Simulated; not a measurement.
# AlAs (F-43m): V_Al-H4, q = 0, part 3 of 3

Aim: the structure, spin and electronic states of V_Al-H4 in AlAs (F-43m) with charge 0. The model is a cell of 64 host atoms with 1 Al taken out and 4 H put in.

Plane-wave PAW DFT, LDA; relaxation and single points of a defect supercell.

So far. Step 2 (Geometry, LDA): Neighbours of the added atoms: H64: As8 1.51, H67 1.95, H65 1.95 Å; H65: As31 1.51, H67 1.91, H66 1.91 Å; H66: As46 1.51, H67 1.91, H65 1.91 Å; H67: As53 1.51, H65 1.91, H66 1.91 Å.

**4. A variation**

Level of this step: plane-wave PAW DFT, LDA; relaxation of a defect supercell at fixed charge, one choice changed.

The first relaxation is repeated from another random start, with a change in its input.

q0_M1.try0/input.yaml

```yaml
crystal:
  lattice:
    - [11.25805814, 0.0, 0.0]
    - [0.0, 0.0, -11.25805814]
    - [0.0, 11.25805814, 0.0]
  atoms:
    - { symbol: Al, position: [0.0, 0.0, 0.0] }
    - { symbol: Al, position: [0.0, 0.25, 0.25] }
[... 5 atom lines left out ...]
    - { symbol: As, position: [0.375, 0.375, 0.375] }
[... 19 atom lines left out ...]
    - { symbol: Al, position: [0.25, 0.75, 0.5] }
[... 2 atom lines left out ...]
    - { symbol: As, position: [0.375, 0.625, 0.625] }
[... 10 atom lines left out ...]
    - { symbol: Al, position: [0.5, 0.25, 0.75] }
[... 1 atom line left out ...]
    - { symbol: Al, position: [0.75, 0.25, 0.5] }
[... 1 atom line left out ...]
    - { symbol: As, position: [0.625, 0.375, 0.625] }
[... 4 atom lines left out ...]
    - { symbol: Al, position: [0.75, 0.5, 0.25] }
[... 1 atom line left out ...]
    - { symbol: As, position: [0.625, 0.625, 0.375] }
[... 10 atom lines left out ...]
    - { symbol: H, position: [0.45284, 0.45284, 0.45284] }
    - { symbol: H, position: [0.45284, 0.54716, 0.54716] }
    - { symbol: H, position: [0.54716, 0.45284, 0.54716] }
    - { symbol: H, position: [0.54716, 0.54716, 0.45284] }
  host:
    repeats: [2, 2, 2]
    atoms:
      - { symbol: Al, position: [0.0, 0.0, 0.0] }
      - { symbol: Al, position: [0.0, 0.5, 0.5] }
      # ... 6 more atoms of the perfect host
basis:
  ecutwfc: 420
  xc_grid: 2
hamiltonian:
  xc: lda
kpoints:
  mp_grid: { grid: [1, 1, 1] }
magnetization:
  spin_polarized: true
  initial_magnetization: 1
  spin_locking: { lock_magnetization: hard }
scf:
  occupations: { method: fermi_dirac, width: 0.2 }
  max_iter: 80
output:
  forces: true
  charged_corrections:
    epsilon: 9.51
    static_epsilon: 11.54
    defect_position: [0.5, 0.5, 0.5]
relax:
  f_tol: 0.01
  max_steps: 40
  random_displacement: { amplitude: 0.05, seed: 596 }
```

Started as:

```
$ dft run input.yaml --threads 4 --pin off --max-ram 14131MiB --backend cpu --events-out ev --progress --plain --runs-dir out
```

Numbers of over 12 decimals in the logs are rounded to 6 here.

Output:

```text
[...]
band count auto-derived: 372 (N_el = 577.0; filled up to band 289; 356 by the electrons, moments and atoms)
[...]
Crystal: 67 atoms, lattice volume = 1426.890 Å³
Basis set: ecut = 420 eV, 27825 PW (Γ), exchange–correlation on 160×160×160 points (8 copies of the dense FFT grid, shifted against one another)
Bands: 372, of which v1, the nominal top of the filled ones, is band 289 counted from 1 (288 counted from 0)
Symmetry: 1 space group operations
k-points: 1
[...]
Starting moments: Σ|m| = 1 μB on 67 of 67 sites
[...]
SCF iter   1: F=—  HF=-168753.634724 eV  |F-HF|=—  |Δ(HF+E_count)|=         —  Δρ=2.13e-2 (↑2.12e-2 ↓2.13e-2)  dr2=3.52e1  dr2_m=1.46e-2  M=1.000 μB ∫|m|=1.009 μB  β_m=0.30  ethr=3.10e-3  ⟨swp⟩=7.0  Hψ=3096  notcnv=0
[...]
SCF iter  11: F=-168741.372647 eV  HF=-168741.372648 eV  |F-HF|=6.90e-7  |Δ(HF+E_count)|=   3.27e-7  Δρ=1.47e-6 (↑1.46e-6 ↓1.47e-6)  dr2=8.01e-7  dr2_m=2.33e-11  M=1.000 μB ∫|m|=1.008 μB  ethr=4.33e-10  ⟨swp⟩=3.0  Hψ=1906  notcnv=0
SCF 1 converged in 11 iterations: F = -168741.372647 eV  dr2 = 8.01e-7
[...]
relax step   1: F+E_penalty+E_count = -168741.37264692 eV  Δ(F+E_penalty+E_count) = +0.000e0 eV  max|allowed force component| = 1.243e0 eV/Å  Δτ_max = 0.0000 Å  (11 SCF iters, dr2 threshold 2.50e-6 eV, accepted)
[...]
[... 19 atoms left out ...]
  atom  28  Al    -0.00292473     0.00014151    -0.00529222
  [... 2 atoms left out ...]
  atom  31  As    -0.00012715    -0.00085358    -0.00010418
  [... 10 atoms left out ...]
  atom  42  Al     0.00206546     0.00385430     0.00430261
  [... 3 atoms left out ...]
  atom  46  As     0.00068977    -0.00103005    -0.00154645
  [... 6 atoms left out ...]
  atom  53  As    -0.00063910    -0.00153790    -0.00096536
  [... 10 atoms left out ...]
  atom  64  H      0.00173219     0.00258901    -0.00377290
  atom  65  H      0.00391889    -0.00341774     0.00620171
  atom  66  H     -0.00453722    -0.00434088    -0.00256077
  atom  67  H     -0.00232639     0.00210765     0.00322507
  max |Σ_I F_I| component: 2.80e-6 eV/Å
--- Band table (eV) ---
[...]
--- Relaxed structure (5 steps of the walk, 5 accepted, 0 SCFs on fresh bases) ---
  F+E_penalty+E_count = -168742.89396825 eV   max|allowed force component| = 6.202e-3 eV/Å
  atoms:
    - { symbol: Al, position: [1.7583694432445478e-5, 2.036966678589849e-5, -0.000307] }
    - { symbol: Al, position: [-0.000125, 0.249571, 0.249268] }
    [... 5 atoms left out ...]
    - { symbol: As, position: [0.362280, 0.362190, 0.361980] }
    [... 19 atoms left out ...]
    - { symbol: Al, position: [0.245426, 0.754464, 0.496997] }
    [... 2 atoms left out ...]
    - { symbol: As, position: [0.362146, 0.637911, 0.637565] }
    [... 10 atoms left out ...]
    - { symbol: Al, position: [0.497154, 0.245555, 0.754185] }
    [... 3 atoms left out ...]
    - { symbol: As, position: [0.637829, 0.362160, 0.637643] }
    [... 6 atoms left out ...]
    - { symbol: As, position: [0.637888, 0.637768, 0.361787] }
    [... 10 atoms left out ...]
    - { symbol: H, position: [0.440190, 0.439745, 0.439856] }
    - { symbol: H, position: [0.440061, 0.560519, 0.559539] }
    - { symbol: H, position: [0.560156, 0.440166, 0.559978] }
    - { symbol: H, position: [0.560120, 0.560058, 0.439671] }
[key lines of the parts left out:]
SCF converged after 2 iterations
Magnetization: 1.0000 μB (289.0000 up, 288.0000 down)
Free energy (F): -168742.893968 eV
Fermi energy:    7.404053 (↑ 7.404053, ↓ 6.903817) eV
```

Elapsed: 86 s, on 4 threads of Arm Neoverse V2, shared host; peak memory 2.7 GiB.

The run converged with other settings, drawn as a test and not checked for convergence; the results below rest on the first set.

What was changed: wide smearing.

Its energy stands 0.424 eV below that of the sound run, in free energy, which holds the smearing's entropy term.

From the caveats of place-levels on the LDA run of this state at a 2×2×2 shifted mesh, each cut to its opening words:

- charge 0 (1 μB): a band-filling correction moves a carrier to the host's band edge, which changes its energy by -0.261 eV
- charge 0 (1 μB): its moments are held at its close (magnetization.spin_locking), by a field of 0.006 eV a Bohr magneton, and its energy and levels are of the state that this [...]

**5. Results**

* charge: 0
* total moment: 1.00 μB, locked in the input
* energy gained in the first finished relaxation of this state as set up: 1.39 eV, from the start as set up
* largest displacement from the places given at the start: 0.28 Å
* atoms nearest to the centre: H 1.17, H 1.17, H 1.18, H 1.21, As 2.68, As 2.68, As 2.69, As 2.72 Å
* states at the filling edge: filled in part

In words: At charge 0 the cell relaxes by 1.39 eV from its start (a figure that depends in part on that start) in its first finished relaxation; after the last one (LDA) atoms stand up to 0.28 Å from the places given at the start. place-levels (LDA) holds charge 0 at 1 μB, and puts (+1/0) at 1.37 eV (with band filling) above the valence top, with a gap of 1.32 eV. The energy fell by 1.391 eV from the randomly displaced start; against the sites as typed, H64 ends farthest off, by 0.28 Å, once the mean shift is taken out. Under LDA at a 2×2×2 shifted mesh, some levels at the filling edge are filled in part, under a smearing of 0.01 eV. Under LDA at a 2×2×2 shifted mesh, the place-levels run that reads this state adds a band-filling term of -0.26 eV, which it does where it finds carriers beyond a band edge of the host. Under LDA the spin or a carrier reads as spread out; as far as it is, those hyperfine couplings shrink as the cell grows and aren't those of a centre alone. What this leaves open: LDA makes the gap too small and tends to spread out bound carriers; force components of up to 0.15 eV/Å remain in a run at the final settings.

[Logs are printed without paths, hosts, clocks, repeated set-up lines and the standing remarks that a program may print on its own settings, such as how far it seeks lower states.]

[Hosts, paths, dates, database ids (printed as entryN), source tags and the programs' standing remarks are cut or masked in the printed files.]

[A defect's name tells the site on which it was built; relaxed atoms can leave that site.]

[For some hosts the program warned that the k-mesh of the response run may be too coarse for force constants and the static dielectric constant; such warnings are not shown here.]
